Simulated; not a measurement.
# CeAg (Pm-3m): following an unstable mode, part 2 of 3

Aim: this structure of CeAg (Pm-3m) is to be tested for unstable modes, and one is followed downhill.

DFT PBEsol, scalar-relativistic, plane waves, PAW.

So far, highest frequency on the path or at a solved wavevector (cm⁻¹): step 2 (the dispersion) 117. Also lowest frequency on the path (cm⁻¹): step 2 -51.1.

In doubt: a part-filled 4f shell, where there is one, can sit in one of many states (steps 3, 4, 6), so energies may not be the lowest and differences between runs may mislead; derivatives with an open 4f shell can jump between states (steps 3, 4, 6), which bears on forces and vibrations.

## Step 3: The mode frozen in, largest atomic shift 0 Å

The mode followed lies at q = (0, -0.5, -0.5) with frequency 51.1i cm⁻¹ and is 2-fold degenerate, the softest among the wavevectors solved. At small amplitude the distorted cell has space group no. 10 by a symmetry search on the positions. The undistorted cell that holds it gives the zero of energy on the same k mesh.

System of this step: CeAg. The structure is cubic, space group Pm-3m (No. 221). The conventional cell has a = 3.653 Å, b = 3.653 Å, c = 3.653 Å, α = 90.00°, β = 90.00°, γ = 90.00°. Nearest to Ce lie 8 Ag at 3.16 Å. Nearest to Ag lie 8 Ce at 3.16 Å. Farther neighbours are not listed.

input.yaml

```yaml
crystal:
  lattice:
    - [-3.6533761017, 0.0, 0.0]
    - [0.0, -3.6533761017, -3.6533761017]
    - [0.0, -3.6533761017, 3.6533761017]
  atoms:
    - { symbol: Ce, position: [0.5, 0.0, 0.5], spin: 0.93 }
    - { symbol: Ce, position: [0.5, 0.5, 0.0], spin: 0.93 }
    - { symbol: Ag, position: [0.0, 1.0, 0.0] }
    - { symbol: Ag, position: [0.0, 0.5, 0.5] }
kpoints:
  mp_grid: { grid: [12, 8, 8] }
hamiltonian:
  xc: pbesol
scf:
  occupations: { method: gaussian, width: 0.15 }
output:
  forces: true
  stress: true
  eigenvalues: true
  populations: true
magnetization:
  spin_polarized: true
```

On the command line:

```
> dft run input.yaml --threads 8 --pin off --max-ram 14336MiB --backend cpu --events-out ev --progress --plain --runs-dir out
```

Numbers of over 12 decimals in the logs are rounded to 6 here.

What it wrote:

```text
[...]
Crystal: 4 atoms, lattice volume = 97.524 Å³
Basis set: ecut = 420 eV, 1901 PW (Γ), exchange–correlation on 50×72×72 points (8 copies of the dense FFT grid, shifted against one another)
Bands: 50, of which v1, the nominal top of the filled ones, is band 31 counted from 1 (30 counted from 0)
Symmetry: 32 space group operations
[...]
k-point 104 ↓: bands = [... 27 lower, 12.3297, 15.2249, 15.2249, 15.2253, 15.2253, 15.5505, 15.5505, 15.6584, ... 15 higher]
--- Löwdin populations: 4 sites ---
  site symbol       q [e]    m [muB]
     0     Ce     12.3420     1.0051
     1     Ce     12.3420     1.0051
     2     Ag     18.5358    -0.0049
     3     Ag     18.5358    -0.0049
  spilling = 0.003939 (of n_electrons = 62.000000)
[key lines of the parts left out:]
SCF converged after 16 iterations
Magnetization: 2.0197 μB (32.0099 up, 29.9901 down)
Free energy (F): -28014.118863 eV
Fermi energy:    14.933963 eV
P = ⅓ Tr σ = -0.0172 GPa (-0.172 kbar)
```

It took 16 s on 8 threads of Arm Neoverse V2, shared host; peak memory 1.1 GiB; 1.8 min of CPU time.

This step gave:

| Quantity | Value |
| --- | --- |
| magnetization | 2.020 μB |
| absolute magnetization | 2.032 μB |
| site moments | 0.8423, 0.8423, 0.01556, 0.01556 μB |
| pressure | -0.01718 GPa |
| energy from the undistorted cell | 0 meV/atom |

The cell carries a net spin moment of 2.02 μB and an absolute one of 2.03 μB.

## Step 4: The mode frozen in, largest atomic shift 0.45 Å

The atoms are moved along the unstable eigenvector, the largest shift by 0.45 Å, with the cell fixed.

input.yaml, the sections that differ from step 3:

```yaml
crystal:
  lattice:
    - [-3.6533761017, 0.0, 0.0]
    - [0.0, -3.6533761017, -3.6533761017]
    - [0.0, -3.6533761017, 3.6533761017]
  atoms:
    - { symbol: Ce, position: [0.5, 0.0676334436, 0.4863906246], spin: 0.93 }
    - { symbol: Ce, position: [0.5, 0.4323665564, 0.0136093754], spin: 0.93 }
    - { symbol: Ag, position: [0.0, 0.9146145114, -0.0171814876] }
    - { symbol: Ag, position: [0.0, 0.5853854886, 0.5171814876] }
# kpoints, hamiltonian, scf, output, magnetization: as in step 3
```

What it wrote:

```text
[...]
Crystal: 4 atoms, lattice volume = 97.524 Å³
Basis set: ecut = 420 eV, 1901 PW (Γ), exchange–correlation on 50×72×72 points (8 copies of the dense FFT grid, shifted against one another)
Bands: 50, of which v1, the nominal top of the filled ones, is band 31 counted from 1 (30 counted from 0)
Symmetry: 4 space group operations
[...]
k-point 237 ↓: bands = [... 27 lower, 12.2372, 14.4979, 14.8804, 15.0659, 15.0829, 15.4294, 15.4301, 15.4323, ... 15 higher]
--- Löwdin populations: 4 sites ---
  site symbol       q [e]    m [muB]
     0     Ce     12.3364     0.7899
     1     Ce     12.3364     0.7899
     2     Ag     18.5313    -0.0049
     3     Ag     18.5313    -0.0049
  spilling = 0.004268 (of n_electrons = 62.000000)
[key lines of the parts left out:]
SCF converged after 14 iterations
Magnetization: 1.5777 μB (31.7889 up, 30.2111 down)
Free energy (F): -28014.273534 eV
Fermi energy:    14.798745 eV
P = ⅓ Tr σ = -3.3731 GPa (-33.731 kbar)
```

Run time: 31 s. Hardware: 8 threads; peak memory 1.7 GiB; 3.7 min of CPU time.

Numbers from this step:

| Property | Result |
| --- | --- |
| magnetization | 1.578 μB |
| absolute magnetization | 1.592 μB |
| site moments | 0.7019, 0.7019, 0.003988, 0.003988 μB |
| pressure | -3.373 GPa |
| energy from the undistorted cell | -43.23 meV/atom |

The energy, extrapolated to zero smearing, is -43.23 meV/atom against the undistorted cell.

The run ends at a pressure of -3.37 GPa, with forces up to 0.21 eV/Å.

## Step 5: Energy along the mode, all amplitudes (two of the runs are shown above)

An imaginary frequency means negative curvature, so the energy should fall and then rise again as anharmonic terms take over.

This step gave:

```
depth at the lowest point sampled  : 43.23 meV/atom
largest atomic shift at that point : 0.45 Å
```

Table of energy from the parent by largest atomic shift:

```csv
largest atomic shift (Å),energy from the parent (meV/atom)
0.000,0
0.040,-0.827
0.080,-3.25
0.140,-9.42
0.220,-20.9
0.320,-36.2
0.450,-43.2
0.600,-8.00
```

Displacement at unit largest shift by atom:

| atom | x (Å) | y (Å) | z (Å) | size |
| --- | --- | --- | --- | --- |
| Ce1 | 0.00 | -0.44 | -0.66 | 0.79 |
| Ce2 | 0.00 | 0.44 | 0.66 | 0.79 |
| Ag3 | 0.00 | 0.83 | 0.55 | 1.00 |
| Ag4 | 0.00 | -0.83 | -0.55 | 1.00 |

The lowest of the steps tried is at 0.45 Å, 43.2 meV/atom below the parent; the bottom of the well need not coincide with a step.

## Step 6: Relaxing from the distorted cell

Starting from the lowest point found, all atoms and the cell are let go, so that strain and other modes of the same symmetry can join in.

input.yaml, as its differences from that of step 4:

```diff
@@ -21,3 +21,12 @@
   populations: true
+  write_density: true
+  write_potential: true
+  elf: true
+  volumetric_format: npy
 magnetization:
   spin_polarized: true
+relax:
+  adjacent_minimum: "off"
+  f_tol: 0.002
+  max_steps: 120
+  cell: { stress_tol: 0.03 }
```

What it wrote:

```text
[...]
Crystal: 4 atoms, lattice volume = 97.524 Å³
Basis set: ecut = 420 eV, 1901 PW (Γ), exchange–correlation on 50×72×72 points (8 copies of the dense FFT grid, shifted against one another)
Bands: 50, of which v1, the nominal top of the filled ones, is band 31 counted from 1 (30 counted from 0)
Symmetry: 4 space group operations
[...]
k-points: 238 of 768
[...]
Starting moments: Σ|m| = 1.86 μB on 2 of 4 sites
[...]
SCF iter   1: F=—  HF=-28021.750561 eV  |F-HF|=—  |Δ(HF+E_count)|=         —  Δρ=1.07e-1 (↑1.07e-1 ↓1.04e-1)  dr2=4.22e1  dr2_m=8.57e-1  M=0.478 μB ∫|m|=0.498 μB  β_m=0.30  ethr=3.10e-3  ⟨swp⟩=3.9  Hψ=86071  notcnv=0
[...]
SCF iter  14: F=-28014.273534 eV  HF=-28014.273534 eV  |F-HF|=1.05e-8  |Δ(HF+E_count)|=   3.19e-9  Δρ=3.29e-6 (↑3.29e-6 ↓4.16e-7)  dr2=1.16e-8  dr2_m=2.23e-9  M=1.578 μB ∫|m|=1.590 μB  ethr=4.13e-12  ⟨swp⟩=12.7  Hψ=148343  notcnv=0
SCF 1 converged in 14 iterations: F = -28014.273534 eV  dr2 = 1.16e-8
[...]
relax step   1: F+E_penalty+E_count = -28014.27353365 eV  Δ(F+E_penalty+E_count) = +0.000e0 eV  max|allowed force component| = 1.969e-1 eV/Å  Δτ_max = 0.0000 Å  P = -3.373 GPa  Ω = 97.524 Å³  (14 SCF iters, dr2 threshold 1.00e-7 eV, accepted)
Crystal: 4 atoms, lattice volume = 90.906 Å³
Basis set: ecut = 420 eV, 1789 PW (Γ), exchange–correlation on 50×72×72 points (8 copies of the dense FFT grid, shifted against one another)
[...]
SCF iter  12: F=-28014.431353 eV  HF=-28014.431353 eV  |F-HF|=3.49e-10  |Δ(HF+E_count)|=   6.88e-9  Δρ=6.33e-7 (↑6.33e-7 ↓1.57e-7)  dr2=4.03e-10  dr2_m=8.92e-11  M=1.113 μB ∫|m|=1.127 μB  ethr=3.05e-11  ⟨swp⟩=6.9  Hψ=135330  notcnv=0
SCF 2 converged in 12 iterations: F = -28014.431353 eV  dr2 = 4.03e-10
relax step   2: F+E_penalty+E_count = -28014.43135316 eV  Δ(F+E_penalty+E_count) = -1.578e-1 eV  max|allowed force component| = 2.273e-1 eV/Å  Δτ_max = 0.0468 Å  P = +0.484 GPa  Ω = 90.906 Å³  energy of the carried Pulay correction = +1.113e-3 eV  (12 SCF iters, dr2 threshold 4.00e-7 eV, accepted)
Crystal: 4 atoms, lattice volume = 87.177 Å³
Basis set: ecut = 420 eV, 1693 PW (Γ), exchange–correlation on 50×72×72 points (8 copies of the dense FFT grid, shifted against one another)
SCF iter   1: F=—  HF=-28015.080870 eV  |F-HF|=—  |Δ(HF+E_count)|=         —  Δρ=2.28e-2 (↑2.28e-2 ↓2.11e-2)  dr2=3.21e0  dr2_m=1.58e-1  M=0.777 μB ∫|m|=0.800 μB  β_m=0.30  ethr=3.10e-3  ⟨swp⟩=8.0  Hψ=110270  notcnv=0
[...]
SCF iter  13: F=-28014.458737 eV  HF=-28014.458737 eV  |F-HF|=7.66e-9  |Δ(HF+E_count)|=   1.55e-9  Δρ=2.42e-6 (↑2.42e-6 ↓7.56e-7)  dr2=7.91e-9  dr2_m=6.74e-10  M=0.649 μB ∫|m|=0.658 μB  ethr=2.15e-11  ⟨swp⟩=16.1  Hψ=209481  notcnv=0
SCF 3 converged in 13 iterations: F = -28014.458737 eV  dr2 = 7.91e-9
relax step   3: F+E_penalty+E_count = -28014.45873711 eV  Δ(F+E_penalty+E_count) = -2.738e-2 eV  max|allowed force component| = 8.213e-1 eV/Å  Δτ_max = 0.1280 Å  P = +2.867 GPa  Ω = 87.177 Å³  energy of the carried Pulay correction = +1.776e-3 eV  (13 SCF iters, dr2 threshold 4.00e-7 eV, accepted)
[... from here on, the SCF cycles and remarks between the steps are left out ...]
relax step   4: F+E_penalty+E_count = -28014.54412934 eV  Δ(F+E_penalty+E_count) = -8.539e-2 eV  max|allowed force component| = 8.757e-2 eV/Å  Δτ_max = 0.0733 Å  P = -0.273 GPa  Ω = 89.832 Å³  energy of the carried Pulay correction = +1.301e-3 eV  (12 SCF iters, dr2 threshold 4.00e-7 eV, accepted)
relax step   5: F+E_penalty+E_count = -28014.57120198 eV  Δ(F+E_penalty+E_count) = -2.707e-2 eV  max|allowed force component| = 6.074e-2 eV/Å  Δτ_max = 0.0447 Å  P = -0.018 GPa  Ω = 88.350 Å³  energy of the carried Pulay correction = +1.565e-3 eV  (11 SCF iters, dr2 threshold 4.00e-7 eV, accepted)
relax step   6: F+E_penalty+E_count = -28014.58436703 eV  Δ(F+E_penalty+E_count) = -1.317e-2 eV  max|allowed force component| = 6.551e-2 eV/Å  Δτ_max = 0.0270 Å  P = +0.221 GPa  Ω = 87.126 Å³  energy of the carried Pulay correction = +1.785e-3 eV  (10 SCF iters, dr2 threshold 2.89e-7 eV, accepted)
relax step   7: F+E_penalty+E_count = -28014.60468290 eV  Δ(F+E_penalty+E_count) = -2.032e-2 eV  max|allowed force component| = 1.747e-2 eV/Å  Δτ_max = 0.0550 Å  P = -0.231 GPa  Ω = 85.469 Å³  energy of the carried Pulay correction = +2.088e-3 eV  (13 SCF iters, dr2 threshold 4.00e-7 eV, accepted)
relax step   8: F+E_penalty+E_count = -28014.60545260 eV  Δ(F+E_penalty+E_count) = -7.697e-4 eV  max|allowed force component| = 2.282e-2 eV/Å  Δτ_max = 0.0168 Å  P = +0.525 GPa  Ω = 84.048 Å³  energy of the carried Pulay correction = +2.353e-3 eV  (12 SCF iters, dr2 threshold 4.00e-7 eV, accepted)
relax step   9: F+E_penalty+E_count = -28014.60658419 eV  Δ(F+E_penalty+E_count) = -1.132e-3 eV  max|allowed force component| = 1.586e-3 eV/Å  Δτ_max = 0.0007 Å  P = +0.014 GPa  Ω = 84.699 Å³  energy of the carried Pulay correction = +2.231e-3 eV  (13 SCF iters, dr2 threshold 4.00e-7 eV, accepted)
relax step  10: F+E_penalty+E_count = -28014.60586129 eV  Δ(F+E_penalty+E_count) = +7.229e-4 eV  max|allowed force component| = 1.629e-3 eV/Å  Δτ_max = 0.0000 Å  P = +0.029 GPa  Ω = 84.699 Å³  stress off target by 6.96e-2 GPa  SCF on the basis re-selected at this cell (its energy is not comparable with the rows above)  (11 SCF iters)
relax step  11: F+E_penalty+E_count = -28014.60587279 eV  Δ(F+E_penalty+E_count) = -1.150e-5 eV  max|allowed force component| = 3.880e-3 eV/Å  Δτ_max = 0.0019 Å  P = -0.015 GPa  Ω = 84.693 Å³  energy of the carried Pulay correction = +2.120e-7 eV  (9 SCF iters, dr2 threshold 1.21e-8 eV, accepted)
relax step  12: F+E_penalty+E_count = -28014.60587736 eV  Δ(F+E_penalty+E_count) = -4.566e-6 eV  max|allowed force component| = 1.681e-3 eV/Å  Δτ_max = 0.0008 Å  P = -0.003 GPa  Ω = 84.691 Å³  energy of the carried Pulay correction = +6.925e-7 eV  (8 SCF iters, dr2 threshold 2.86e-9 eV, accepted)
[...]
SCF iter   7: F=-28014.605875 eV  HF=-28014.605875 eV  |F-HF|=0.00e0  |Δ(HF+E_count)|=  7.28e-12  Δρ=1.20e-8 (↑1.20e-8 ↓6.19e-9)  dr2=2.48e-13  dr2_m=1.71e-14  M=0.631 μB ∫|m|=0.634 μB  ethr=1.00e-12  ⟨swp⟩=4.3  Hψ=94285  notcnv=0
SCF 13 converged in 7 iterations: F = -28014.605875 eV  dr2 = 2.48e-13
relax step  13: F+E_penalty+E_count = -28014.60587527 eV  Δ(F+E_penalty+E_count) = +2.090e-6 eV  max|allowed force component| = 1.672e-3 eV/Å  Δτ_max = 0.0000 Å  P = -0.003 GPa  Ω = 84.691 Å³  stress off target by 7.73e-3 GPa  SCF on the basis re-selected at this cell (its energy is not comparable with the rows above)  (7 SCF iters)
[...]
SCF converged after 7 iterations
Magnetization: 0.6315 μB (31.3157 up, 30.6843 down)
Absolute magnetization: 0.6343 μB (∫|ρ↑−ρ↓|, with the PAW one-centre terms)
[...]
Per-site moments (μB) at R_I (Å): [(0.260429, 1.203298), (0.260429, 1.203298), (0.00511534, 1.175121), (0.00511534, 1.175121)]
Free energy (F): -28014.605875 eV
[...]
Internal energy: -28014.501574 eV  (E = F + TS)
E sigma→0 (E₀):  -28014.553725 eV
Entropy (-TS):   -0.104302 eV (-26.075 meV/atom)
Fermi energy:    17.208781 eV
[...]
--- Forces (eV/Å), atoms counted from 1 ---
  atom   1  Ce     0.00000000    -0.00162807    -0.00167240
  atom   2  Ce    -0.00000000     0.00162807     0.00167240
  atom   3  Ag     0.00000000    -0.00112711    -0.00124967
  atom   4  Ag    -0.00000000     0.00112711     0.00124967
  max |Σ_I F_I| component: 0.00e0 eV/Å
--- Stress (GPa, compression-positive) ---
        0.002481      -0.000000      -0.000000
       -0.000000      -0.005735      -0.001778
       -0.000000      -0.001778      -0.006154
  P = ⅓ Tr σ = -0.0031 GPa (-0.031 kbar)
--- Band table (eV; the first three rows and the last of 476) ---
  k-point 0 ↑: bands = [... 27 lower, 14.7004, 16.0793, 16.4163, 17.3774, 17.4075, 17.4383, 17.4540, 17.5277, ... 15 higher]
  k-point 1 ↑: bands = [... 27 lower, 14.6388, 16.1295, 16.5464, 17.3488, 17.3796, 17.4364, 17.4752, 17.5804, ... 15 higher]
  k-point 2 ↑: bands = [... 27 lower, 14.5542, 16.2708, 16.6454, 17.2040, 17.3378, 17.4451, 17.5308, 17.6828, ... 15 higher]
  k-point 237 ↓: bands = [... 27 lower, 14.9968, 16.9497, 16.9543, 17.2225, 17.2230, 17.6454, 17.6460, 17.8474, ... 15 higher]
--- Relaxed structure (11 steps of the walk, 11 accepted, 2 SCFs on fresh bases) ---
  F+E_penalty+E_count = -28014.60587527 eV   max|allowed force component| = 1.672e-3 eV/Å   (the final SCF, on the basis selected at the relaxed cell)
  cell:  # Å, volume = 84.6910 Å³
    - [-3.090692, 0.0, 0.0]
    - [0.0, -4.034838, -4.033039]
    - [0.0, -3.397328, 3.395528]
  atoms:
    - { symbol: Ce, position: [0.500000, 0.104517, 0.499785] }
    - { symbol: Ce, position: [0.500000, 0.395483, 0.000215185] }
    - { symbol: Ag, position: [0.0, 0.884310, -9.248312408050019e-5] }
    - { symbol: Ag, position: [0.0, 0.615690, 0.500092] }
--- Löwdin populations: 4 sites ---
  site symbol       q [e]    m [muB]
     0     Ce     12.4111     0.3125
     1     Ce     12.4111     0.3125
     2     Ag     18.4591     0.0004
     3     Ag     18.4591     0.0004
  spilling = 0.004186 (of n_electrons = 62.000000)
```

Run time: 5.3 min. Hardware: 8 threads; peak memory 1.8 GiB.

The steps of the relaxation:

```
step  energy less that of the first step (eV)  largest force component (eV/Å)  pressure (GPa)  volume (Å³)
   1                                   0.0000                          0.1969           -3.37        97.52
   2                                  -0.1578                          0.2273            0.48        90.91
   3                                  -0.1852                          0.8213            2.87        87.18
   4                                  -0.2706                          0.0876           -0.27        89.83
   5                                  -0.2977                          0.0607           -0.02        88.35
   6                                  -0.3108                          0.0655            0.22        87.13
   7                                  -0.3311                          0.0175           -0.23        85.47
   8                                  -0.3319                          0.0228            0.52        84.05
   9                                  -0.3331                          0.0016            0.01        84.70
 10*                                  -0.3323                          0.0016            0.03        84.70
  11                                  -0.3323                          0.0039           -0.01        84.69
  12                                  -0.3323                          0.0017            0.00        84.69
 13*                                  -0.3323                          0.0017            0.00        84.69
```

Relaxation steps marked * repeat the geometry before them on a plane-wave basis chosen anew for their cell, so energy and pressure can jump there.

Forces are held to the 4 operations that the run works with; a distortion that breaks them can't arise in this run.

| cell as run | before | after | change |
| --- | --- | --- | --- |
| a (Å) | 3.653 | 3.091 | -15.4 % |
| b (Å) | 5.167 | 5.705 | +10.4 % |
| c (Å) | 5.167 | 4.803 | -7.0 % |
| α (°) | 90.00 | 89.97 | -0.0 % |
| volume (Å³/atom) | 24.38 | 21.17 | -13.2 % |

The atoms that moved most (Å, as changes of fractional coordinates times the final cell):

```csv
atom,dx,dy,dz,length
Ce2,0.000,0.194,0.103,0.220
Ce1,0.000,-0.194,-0.103,0.220
Ag4,0.000,-0.064,-0.180,0.191
Ag3,0.000,0.064,0.180,0.191
```

Final coordinates:

```xyz
4
Lattice="-3.0907 0.0000 0.0000 0.0000 -4.0348 -4.0330 0.0000 -3.3973 3.3955" Properties=species:S:1:pos:R:3 pbc="T T T"
Ce   -1.5453   -2.1196    1.2755
Ce   -1.5453   -1.5964   -1.5943
Ag    0.0000   -3.5677   -3.5668
Ag    0.0000   -4.1832   -0.7850
```

This step gave:

```yaml
magnetization: 0.6315 μB
absolute_magnetization: 0.6343 μB
site_moments: 0.2604, 0.2604, 0.005115, 0.005115 μB
pressure: -0.003136 GPa
volume_per_atom: 21.17 Å³
```

Spin density in the ab plane at fractional z = 0.000, with atoms of Ce and Ag within 0.2 Å of it.

Values in e/Å³, 24 rows by 16 columns, each cell a mean:
```
0.00 0.00 0.00 0.00 0.00 0.00 0.00 0.00 0.00 0.00 0.00 0.00 0.00 0.00 0.00 0.00
0.00 0.00 0.00 0.00 0.00 0.00 0.00 0.00 0.00 0.00 0.00 0.00 0.00 0.00 0.00 0.00
0.00 0.00 0.00 0.00 0.00 0.00 0.00 0.00 0.00 0.00 0.00 0.00 0.00 0.00 0.00 0.00
0.00 0.00 0.00 0.00 0.00 0.00 0.00 0.00 0.00 0.00 0.00 0.00 0.00 0.00 0.00 0.00
0.00 0.00 0.00 0.00 0.00 0.00 0.00 0.00 0.00 0.00 0.00 0.00 0.00 0.00 0.00 0.00
0.00 0.00 0.00 0.00 0.00 0.00 0.00 0.00 0.00 0.00 0.00 0.00 0.00 0.00 0.00 0.00
0.00 0.00 0.00 0.00 0.00 0.00 0.00 0.00 0.00 0.00 0.00 0.00 0.00 0.00 0.00 0.00
0.00 0.00 0.00 0.00 0.00 0.00 0.00 0.00 0.00 0.00 0.00 0.00 0.00 0.00 0.00 0.00
0.00 0.00 0.00 0.00 0.00 0.00 0.00 0.00 0.00 0.00 0.00 0.00 0.00 0.00 0.00 0.00
0.00 0.00 0.00 0.00 0.00 0.00 0.00 0.00 0.00 0.00 0.00 0.00 0.00 0.00 0.00 0.00
0.00 0.00 0.00 0.00 0.00 0.00 0.01 0.01 0.01 0.01 0.01 0.00 0.00 0.00 0.00 0.00
0.00 0.00 0.00 0.00 0.00 0.01 0.03 0.05 0.07 0.05 0.03 0.01 0.00 0.00 0.00 0.00
0.01 0.01 0.01 0.01 0.01 0.03 0.08 0.16 0.20 0.16 0.08 0.03 0.01 0.01 0.01 0.01
0.01 0.01 0.01 0.02 0.03 0.07 0.16 0.30 0.36 0.30 0.16 0.07 0.03 0.02 0.01 0.01
0.01 0.01 0.01 0.02 0.04 0.08 0.18 0.32 0.39 0.32 0.18 0.08 0.04 0.02 0.01 0.01
0.01 0.01 0.01 0.01 0.02 0.04 0.10 0.19 0.24 0.19 0.10 0.04 0.02 0.01 0.01 0.01
0.00 0.01 0.01 0.01 0.01 0.01 0.04 0.08 0.10 0.08 0.04 0.01 0.01 0.01 0.01 0.01
0.00 0.00 0.00 0.00 0.00 0.01 0.02 0.03 0.04 0.03 0.02 0.01 0.00 0.00 0.00 0.00
0.00 0.00 0.00 0.00 0.00 0.00 0.01 0.02 0.02 0.02 0.01 0.00 0.00 0.00 0.00 0.00
0.00 0.00 0.00 0.00 0.00 0.00 0.01 0.01 0.01 0.01 0.01 0.00 0.00 0.00 0.00 0.00
0.00 0.00 0.00 0.00 0.00 0.00 0.00 0.00 0.00 0.00 0.00 0.00 0.00 0.00 0.00 0.00
0.00 0.00 0.00 0.00 0.00 0.00 0.00 0.00 0.00 0.00 0.00 0.00 0.00 0.00 0.00 0.00
0.00 0.00 0.00 0.00 0.00 0.00 0.00 0.00 0.00 0.00 0.00 0.00 0.00 0.00 0.00 0.00
0.00 0.00 0.00 0.00 0.00 0.00 0.00 0.00 0.00 0.00 0.00 0.00 0.00 0.00 0.00 0.00
```
Columns run along a (3.1 Å), rows up along b (5.7 Å). Atoms in or near the plane, at fractional coordinates: Ce at (0.50, 0.40), Ag at (0.00, 0.88).

[end of part 2 of 3]

[Logs are printed without paths, hosts, clocks, repeated set-up lines and the standing remarks that a program may print on its own settings, such as how far it seeks lower states.]

[Hosts, paths, dates, database ids (printed as entryN), source tags and the programs' standing remarks are cut or masked in the printed files.]
